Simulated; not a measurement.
# The (001) face of Bi (6-atom slab): surface electronic structure, part 2 of 2

Aim: the bands that angle-resolved photoemission would see on the (001) face of Bi (6-atom slab), and the vacuum level. Spin–orbit coupling is left out of the bands unless a step names it.

DFT, PBEsol, plane-wave PAW, default files, scalar-relativistic.

So far, work function, upper face (eV): step 3 (relaxing the atoms) 4.11.

### Step 4. Layer-resolved bands, DOS and potential

The main run: bands along the zone's path, each state's share in the top and middle regions, the DOS and the planar potential.

input.yaml

```yaml
crystal:
  lattice:
    - [4.535, 0.0, 0.0]
    - [-2.2675, 3.9274252062, 0.0]
    - [0.0, 0.0, 22.466952]
  atoms:
    - { symbol: Bi, position: [0.6666666667, 0.3333333333, 0.7105643995] }
    - { symbol: Bi, position: [0.0, 0.0, 0.6391466822] }
    - { symbol: Bi, position: [0.3333333333, 0.6666666667, 0.535406494] }
    - { symbol: Bi, position: [0.6666666667, 0.3333333333, 0.464593506] }
    - { symbol: Bi, position: [0.0, 0.0, 0.3608533178] }
    - { symbol: Bi, position: [0.3333333333, 0.6666666667, 0.2894356005] }
kpoints:
  mp_grid: { grid: [12, 12, 1] }
scf:
  occupations: { method: fermi_dirac, width: 0.05 }
  n_extra_bands: 13
hamiltonian:
  xc: pbesol
  pseudopotentials: { kind: paw }
output:
  forces: true
  write_potential: true
  volumetric_format: []
  efg: { contact_densities: true }
  dos:
    projected: true
    de: 0.05
    e_range: [-30, 12]
    method: { smearing: { sigma: 0.15, scheme: gaussian } }
  eigenstates:
    kpoints:
      - [0.33333333, 0.33333333, 0.0]
      - [0.31666667, 0.31666667, 0.0]
      - [0.3, 0.3, 0.0]
      - [0.28333333, 0.28333333, 0.0]
      - [0.26666667, 0.26666667, 0.0]
      - [0.25, 0.25, 0.0]
      # [... 40 more points ...]
      - [0.36666667, 0.26666667, 0.0]
      - [0.35, 0.3, 0.0]
    e_range: [-8.0, 4.0]
    unfold:
      supercell_matrix: [[1, 0, 0], [0, 1, 0], [0, 0, 1]]
      layers:
        axis: 3
        edges: [0.111397, 0.412723, 0.412823, 0.587176, 0.587276, 0.888603]
```

The run is started by

```sh
$ dft run input.yaml --threads 4 --pin off --max-ram 8192MiB --backend cpu --events-out ev --progress --plain --runs-dir out
```

Numbers of over 12 decimals in the logs are rounded to 6 here.

Output:

```text
[...]
Crystal: 6 atoms, lattice volume = 400.156 Å³
Basis set: ecut = 420 eV, 7845 PW (Γ), exchange–correlation on 64×64×320 points (8 copies of the dense FFT grid, shifted against one another)
Bands: 58, of which v1, the nominal top of the filled ones, is band 45 counted from 1 (44 counted from 0)
Symmetry: 12 space group operations
[...]
k-points: 19 of 144
[...]
SCF iter   1: F=—  HF=-73451.390914 eV  |F-HF|=—  |Δ(HF+E_count)|=         —  Δρ=1.63e-3  dr2=7.28e-2  ethr=1.77e-3  ⟨swp⟩=7.9  Hψ=4744  notcnv=0  defer=25
[...]
SCF iter   8: F=-73451.383548 eV  HF=-73451.383547 eV  |F-HF|=3.67e-9  |Δ(HF+E_count)|=   4.95e-8  Δρ=9.99e-7  dr2=4.30e-9  ethr=1.11e-10  ⟨swp⟩=19.6  Hψ=9629  notcnv=0
SCF 1 converged in 8 iterations: F = -73451.383548 eV  dr2 = 4.30e-9
[...]
SCF converged after 8 iterations
Free energy (F): -73451.383548 eV
[...]
Internal energy: -73451.378058 eV  (E = F + TS)
E sigma→0 (E₀):  -73451.380803 eV
Entropy (-TS):   -0.005489 eV (-0.915 meV/atom)
Fermi energy:    3.127075 eV
[...]
--- Forces (eV/Å), atoms counted from 1 ---
  atom   1  Bi     0.00000000     0.00000000    -0.00047943
  atom   2  Bi     0.00000000    -0.00000000    -0.00324891
  atom   3  Bi     0.00000000     0.00000000     0.03120856
  atom   4  Bi     0.00000000    -0.00000000    -0.03120856
  atom   5  Bi     0.00000000     0.00000000     0.00324891
  atom   6  Bi     0.00000000    -0.00000000     0.00047943
  max |Σ_I F_I| component: 1.85e-17 eV/Å
[...]
atom   1  Bi V_zz =   -15.859758   η = 0.0000   by run symmetry: allowed
            electrostatic potential = -17822.558308 V   contact ρ = 17883854.533295 e/Å³
  atom   2  Bi V_zz =   -10.475940   η = 0.0000   by run symmetry: allowed
            electrostatic potential = -17822.515287 V   contact ρ = 17883874.342906 e/Å³
  atom   3  Bi V_zz =    -5.653279   η = 0.0000   by run symmetry: allowed
            electrostatic potential = -17822.524585 V   contact ρ = 17883875.418983 e/Å³
  atom   4  Bi V_zz =    -5.653279   η = 0.0000   by run symmetry: allowed
            electrostatic potential = -17822.524585 V   contact ρ = 17883875.418983 e/Å³
  atom   5  Bi V_zz =   -10.475940   η = 0.0000   by run symmetry: allowed
            electrostatic potential = -17822.515287 V   contact ρ = 17883874.342906 e/Å³
  atom   6  Bi V_zz =   -15.859758   η = 0.0000   by run symmetry: allowed
            electrostatic potential = -17822.558308 V   contact ρ = 17883854.533295 e/Å³
--- Band table (eV; the first three rows and the last of 19) ---
  k-point 0: bands = [... 41 lower, 2.2520, 2.4830, 2.4830, 2.7217, 2.7408, 4.1805, 4.1805, 4.2418, ... 9 higher]
  k-point 1: bands = [... 41 lower, 2.1333, 2.4657, 2.7320, 3.0570, 3.2434, 3.7433, 4.2961, 4.3060, ... 9 higher]
  k-point 2: bands = [... 41 lower, 2.0616, 2.2624, 2.3206, 2.9266, 3.4395, 4.3775, 4.5091, 4.5518, ... 9 higher]
  k-point 18: bands = [... 41 lower, 0.5616, 1.6703, 1.6703, 1.7068, 4.3844, 4.3844, 4.5378, 6.0072, ... 9 higher]
```

It took 18 s on 4 threads of AMD EPYC 7B13 (Zen 3), shared host; peak memory 1.3 GiB.

Numbers from this step:

| Item | Value |
| --- | --- |
| DOS at the Fermi level | 0.7531 states/eV/cell |

A(k,E), total over k along the path and E. Zero: Fermi level.

Ten even steps from '_' (0.02 eV⁻¹) to '@' (7.29 eV⁻¹), each cell a mean:
```
==--------::::--======::::::====----============------======
__..::::--::::::==--====--====----==--::::::::::--::..::..__
__........::--....::====++==------::--------::::....::....__
++========--------::::==--==--==++==--------------::----==++
..::::::::--========----==------........____....::----::::..
______________....--==::..::--::::::::..........::..________
____________....::--====--====--::..........________________
______..::::::==------**%%**====--::::::......__....________
::::::::::----::::==**%%@@%%**++++====::::::::::::------::::
====--==++--::--++++==++--==++============------::....--====
..::--::....--==------______::----====++++++++++++==----::..
==--::::--==----::::__________::::::::--========----::::--==
::::::====----::::______________....::::::::::::--====----::
::--------::::..__________________....__..........::::==--::
==----::::..__________________________........__......::--==
__________________________________________............______
____________________________________________________________
____________________________________________________________
____________________________________________________________
____________________________________________________________
____________________________________________________________
____________________________________________________________
```
Columns: k along the path (Å⁻¹) from 0 to 2.19; rows upwards: E (eV) from -7.7 to 3.07.

A(k,E), top over k along the path and E. Zero: Fermi level.

Ten even steps from '0' (0.01 eV⁻¹) to '9' (2.42 eV⁻¹), each cell a mean:
```
554432343432223333555555444565
123343234444344344322222321211
011113321345654433333333222110
544443344324343454333333323345
122223444432323311110011233221
000000011342123222221122210000
000000112345454321111110000000
000122233336974433222110110000
222223322578987654432222233322
543453235544235445544333211345
123211453320002333455666654321
543335432200000122223333333235
233443221000000011222222344432
233222110000000001101122223332
332210000000000000011100001123
000000000000000000000011110000
000000000000000000000000000000
000000000000000000000000000000
000000000000000000000000000000
000000000000000000000000000000
000000000000000000000000000000
000000000000000000000000000000
```
Columns: k along the path (Å⁻¹) from 0 to 2.19; rows upwards: E (eV) from -7.7 to 3.07.

A(k,E), middle over k along the path and E. Zero: Fermi level.

Ten even steps from '0' (0.01 eV⁻¹) to '9' (2.80 eV⁻¹), each cell a mean:
```
111111134443234432222211221111
000111112234344212222222310100
001011110232322222222222111000
443332222123332454333333222334
111122333323533211100001232211
000000001232122111111111100000
000000012332123210000000000000
000112233224444422111100010000
122123321246973344322122223221
433442223445455433322222211234
012111233231003234543333322110
321112222200000211135544321122
111222322000000021111122354221
223333210000000002200001112432
544321000000000000122111111245
000000000000000000000122221100
000000000000000000000000000000
000000000000000000000000000000
000000000000000000000000000000
000000000000000000000000000000
000000000000000000000000000000
000000000001110000000000000000
```
Columns: k along the path (Å⁻¹) from 0 to 2.19; rows upwards: E (eV) from -7.7 to 3.07.

Peaks of A(k,E) at the labelled points: for each region the eleven nearest the zero at most, each over 6 % of that point's highest, and the highest may be left out; weight and spread sum the levels within three half widths or 0.3 eV, so near peaks share levels. Peaks of the spectral function, the first 40 of 66 rows:

```csv
point,weight on,E (eV),A (1/eV),weight near the peak,rms spread of levels (eV)
K,total,-3.86,5.264,3,0.087
K,total,-2.72,5.399,3,0.082
K,total,-1.44,6.42,3,0.017
K,total,1.28,5.44,3,0.072
K,total,2.88,4.799,3,0.13
K,top,-3.86,1.712,0.859,0.065
K,top,-2.72,2.039,1.146,0.083
K,top,-1.44,2.164,1.009,0.018
K,top,1.28,1.829,0.987,0.07
K,top,2.88,2.053,1.271,0.129
K,middle,-4,2.105,1.282,0.091
K,middle,-2.72,1.318,0.707,0.08
K,middle,-1.44,2.091,0.98,0.016
K,middle,1.3,1.782,1.024,0.075
K,middle,2.9,0.686,0.454,0.136
Γ,total,-1.12,8.537,6,0.161
Γ,total,-0.88,7.889,8,0.233
Γ,total,-0.66,7.413,7,0.238
Γ,total,-0.42,6.29,4,0.124
Γ,total,1.08,6.521,3,0.029
Γ,total,1.9,6.322,3,0.045
Γ,total,2.64,4.663,2,0
Γ,top,-0.86,3.027,2.213,0.182
Γ,top,-0.66,2.775,2.82,0.231
Γ,top,-0.42,2.726,1.652,0.123
Γ,top,1.08,1.764,0.79,0.029
Γ,top,1.9,2.536,1.205,0.04
Γ,top,2.64,1.361,0.57,0
Γ,middle,-1.14,4.266,2.398,0.105
Γ,middle,-0.66,1.858,1.357,0.226
Γ,middle,1.08,2.985,1.418,0.029
Γ,middle,1.96,1.355,0.589,0.042
Γ,middle,2.64,1.914,0.859,0
M,total,-3.38,2.498,1,0
M,total,-2.74,4.754,2,0.005
M,total,-2.16,4.944,3,0.14
M,total,-1.9,3.581,4,0.29
M,total,-1.46,2.855,2,0.208
M,total,-0.98,2.539,1,0
M,total,0.3,2.336,1,0
```

The DOS has structure finer than the step of the table below, so its rows give means over 1 eV, whole bins alone (the curve runs from -24.8 to 4.78 eV). Peaks (eV: height): total -22.6: 146; Bi 6p -2.2: 6.22, -1.6: 6.69, 1.3: 6.52, 2.9: 6.34; Bi 6s -11.1: 4.47, -9.6: 4.55; Bi 5d -22.6: 146.

DOS against E, zero at the Fermi level; means over each step; values in states/eV/cell:

```csv
E (eV),total,Bi 6p,Bi 6s,Bi 5d
-24,0,0,0,0
-23,45.8,0.0319,0.0144,45.7
-22,14.2,0.00931,0.00337,14.2
-21,0,0,0,0
-20,0,0,0,0
-19,0,0,0,0
-18,0,0,0,0
-17,0,0,0,0
-16,0,0,0,0
-15,0,0,0,0
-14,0,0,0,0
-13,0.483,0.0452,0.437,0
-12,2.59,0.343,2.24,0.00294
-11,3.00,0.337,2.65,0.00676
-10,3.50,0.407,3.09,0.00652
-9,2.02,0.202,1.81,0.00253
-8,0.410,0.0274,0.382,1.6e-4
-7,2.6e-4,1.2e-5,2.5e-4,0
-6,0,0,0,0
-5,0.0392,0.0377,0.00124,0
-4,2.08,2.02,0.0400,0.00215
-3,4.58,4.40,0.140,0.00585
-2,5.75,5.46,0.232,0.00766
-1,4.80,4.49,0.247,0.00634
0,1.31,1.16,0.114,0.00151
1,4.97,4.51,0.276,0.00673
2,3.51,3.15,0.116,0.00382
3,5.20,4.46,0.103,0.00406
4,4.14,2.10,0.0261,0.00144
```

Simulated valence spectra by photon energy, shown to 13 eV, since a deeper line would dwarf them at some energies; the 100 % can be that line's tail at the edge; this run's widths, added to any smearing of the DOS itself: Gaussian 0.15 eV, Lorentzian 0.2 eV plus 0.08 an eV of depth. Table of intensity by binding energy, zero at the Fermi level; values in % of the maximum within 13 eV:

```csv
binding energy (eV),21.2 eV,60 eV,250 eV,1486.7 eV,5414.7 eV
-1,2.43,17.7,4.79,8.59,5.97
0,15.7,27.2,18.5,21.8,19.4
1,86.5,70.7,88.2,88.1,87.9
2,94.2,76.9,94.5,94.9,94.6
3,71.3,64.1,71.4,74.6,73.3
4,34.5,44.4,36.5,42.3,39.4
5,6.13,32.6,11.1,17.8,13.3
6,2.55,34.4,9.19,16.6,11.4
7,2.35,38.7,12.0,20.0,14.3
8,5.10,45.7,26.0,32.9,27.4
9,12.7,57.5,59.4,61.9,57.7
10,17.1,69.4,81.3,82.4,78.5
11,10.1,78.8,77.3,82.2,76.2
12,-,89.1,65.1,75.6,66.4
```

Maxima picked by a test of local sharpness, so broad peaks and shoulders can be missing; peaks within 0.45 eV of a curve's cut are left out. Valence peaks, by row:

```csv
photon energy (eV),binding energy (eV),height (% of the maximum within 13 eV),main shell,its share (%)
21.2,9.7,18.32,Bi 6s,70.53
21.2,2.65,79.45,Bi 6p,98.78
21.2,1.7,100,Bi 6p,98.58
60,22.6,8772,Bi 5d,100
60,2.65,68.1,Bi 6p,61.71
60,1.7,79.78,Bi 6p,68.74
250,22.6,1115,Bi 5d,99.93
250,11.3,80.5,Bi 6s,82.14
250,9.75,84.3,Bi 6s,85.21
250,2.65,79.34,Bi 6p,89.27
250,1.7,100,Bi 6p,89.4
1487,22.6,3260,Bi 5d,99.98
1487,11.3,85.84,Bi 6s,62.71
1487,9.8,84.28,Bi 6s,68.65
1487,2.65,81.88,Bi 6p,83.18
1487,1.7,100,Bi 6p,84.8
5415,22.6,1789,Bi 5d,99.96
5415,11.3,79.49,Bi 6s,74.81
5415,9.75,80.89,Bi 6s,79.07
5415,2.65,80.95,Bi 6p,87.73
5415,1.7,100,Bi 6p,88.24
```

The planar mean, electrostatic potential oscillates, so the rows of the table below give means over windows of 1.97 Å about each position, cut where the curve ends. Its maxima inside the range that stand out by 2 % of the span (Å: eV): 7.3: -4.72, 9.3: 0.722, 11.2: -4.90, 13.2: 0.722, 15.2: -4.72. Its minima: 6.6: -9.75, 8.0: -9.73, 10.5: -9.81, 11.9: -9.81, 14.5: -9.73, 15.9: -9.75.

From the Fermi level. The planar mean, electrostatic potential by z; means over each step:

z (Å), planar mean, electrostatic potential (eV) and a bar from the least value:
```
     0.98       4.11 ##############################
     2.96       4.10 ##############################
     4.93       2.55 ##########################
     6.90      -7.24 
     8.87      -3.82 #########
    10.84      -7.39 
    12.80      -3.78 #########
    14.78      -7.33 
    16.75      -2.25 #############
    18.71       4.03 ##############################
    20.69       4.11 ##############################
```

The spectra weight each projected shell by its atomic cross section (Dirac–Hartree–Slater) and angular factor, for unpolarised light with the analyser at 54.7° from the beam. Broadening, on top of any smearing of the DOS itself: a Gaussian of 0.15 eV and a Lorentzian of 0.2 eV plus 0.08 times the binding energy (full widths), Fermi edge at 20 K. Each atom is damped by exp[−depth/(λ cos θ)], θ = 45° from the normal, λ from the universal curve. Curves are cut 10 eV under the photon energy, above any shell that the free atom's threshold puts out of reach, or at the lower edge of the window: 11.2 eV at 21.2 eV, 24.9 eV at 60 eV, 24.9 eV at 250 eV, 24.9 eV at 1486.7 eV and 24.9 eV at 5414.7 eV. Dipole terms alone, which is rough above 3 keV; no background, satellites or final-state effects.

Share of each shell in the spectrum's area (%), by photon energy:

```csv
shell,21.2 eV,60 eV,250 eV,1486.7 eV,5414.7 eV
Bi 6s,11.5,0.1,8.1,2.5,4.8
Bi 6p,88.5,0.7,7.4,2.7,4.9
Bi 5d,0.0,99.2,84.5,94.8,90.2
```

Regions along c: top from 13.2 to 20.0 Å, middle from 9.3 to 13.2 Å.

States with weight above 0.08 nearest the zero at K of the zone, within the window kept, -8.0 to 3.1 eV (levels that the program groups as degenerate share a row):

```csv
E (eV),"weight, total","weight, top","weight, middle"
-4.03,1.00,0.12,0.75
-3.85,2.00,0.73,0.53
-2.74,2.00,0.75,0.49
-2.56,1.00,0.39,0.21
-1.46,2.00,0.65,0.71
-1.42,1.00,0.36,0.27
1.26,2.00,0.70,0.60
1.41,1.00,0.29,0.42
2.88,2.00,0.86,0.27
```

States with weight above 0.08 nearest the zero at Γ of the zone, within the window kept, -8.0 to 3.1 eV (levels that the program groups as degenerate share a row):

```csv
E (eV),"weight, total","weight, top","weight, middle"
-1.33,1.00,0.28,0.44
-1.15,2.00,0.35,1.30
-1.08,1.00,0.23,0.53
-0.88,2.00,0.93,0.13
-0.64,2.00,0.69,0.61
-0.41,1.00,0.48,0.04
-0.39,1.00,0.48,0.04
1.05,2.00,0.53,0.95
1.11,1.00,0.26,0.47
1.88,2.00,0.92,0.15
```

States with weight above 0.08 nearest the zero at M of the zone, within the window kept, -8.0 to 3.1 eV (levels that the program groups as degenerate share a row):

```csv
E (eV),"weight, total","weight, top","weight, middle"
-2.19,1.00,0.36,0.28
-2.13,1.00,0.47,0.05
-1.87,1.00,0.34,0.32
-1.45,1.00,0.31,0.39
-0.97,1.00,0.36,0.27
0.29,1.00,0.38,0.24
1.21,1.00,0.33,0.34
1.61,1.00,0.28,0.44
1.71,1.00,0.39,0.21
2.48,1.00,0.23,0.54
```

The largest force component on a free atom is 0.003 eV/Å, so the atoms are at rest for these settings too. At the Fermi level the DOS is 0.75 states/eV a cell, and on the broadened curves Bi 6p holds 88 % of the total there.

### Step 5. Summary of results

```yaml
work_function: 4.11 eV
states_held_at_the_top: -0.39 eV at Γ (48 % on each face); -0.41 eV at Γ (48 % on each face); -2.13 eV at M (47 % on each face)
```

What this shows: The Fermi level of the (001) face of Bi (6-atom slab) lies 4.11 eV below the vacuum. 3 levels of weight over 0.3 between −3.0 and 3.0 eV at the labelled points keep to the outer layers (over 36 % in the top region, under 6 % in the middle), as surface states do (in so thin a slab a quantum-well level with a node in the middle can look the same); of these the nearest to the zero is at -0.39 eV (Γ). At 21.2 eV the valence spectrum has its highest listed peaks within 10.8 eV at 1.7 eV (Bi 6p) and 2.6 eV (Bi 6p). At 1486.7 eV the valence spectrum has its highest listed peaks within 13 eV at 1.7 eV (Bi 6p), 2.6 eV (Bi 6p), 9.8 eV (Bi 6s) and 11.3 eV (Bi 6s), and the deeper Bi 5d line at 22.6 eV is higher still (without the spin–orbit splitting that a measurement shows). The shell named is the one with most of the intensity, cross sections included, not always the one with most states there. Semilocal functionals put filled localised shells such as Bi 5d too near the top of the filled states. Small or evenly spaced maxima in the DOS and spectra can be ripples of the k-mesh or the slab's few quantum-well levels. Spin–orbit coupling is left out, which matters for the heavy atoms here. The slab's own atoms span 9.5 Å, so bulk bands appear as a few quantum-well levels, and states of the two faces can mix.

[Logs are printed without paths, hosts, clocks, repeated set-up lines and the standing remarks that a program may print on its own settings, such as how far it seeks lower states.]

[Hosts, paths, dates, database ids (printed as entryN), source tags and the programs' standing remarks are cut or masked in the printed files.]

[Maps of the electrostatic potential energy from the program leave out the sawtooth potential of an applied field or a dipole correction, so their vacuum need not be flat; work functions include it.]
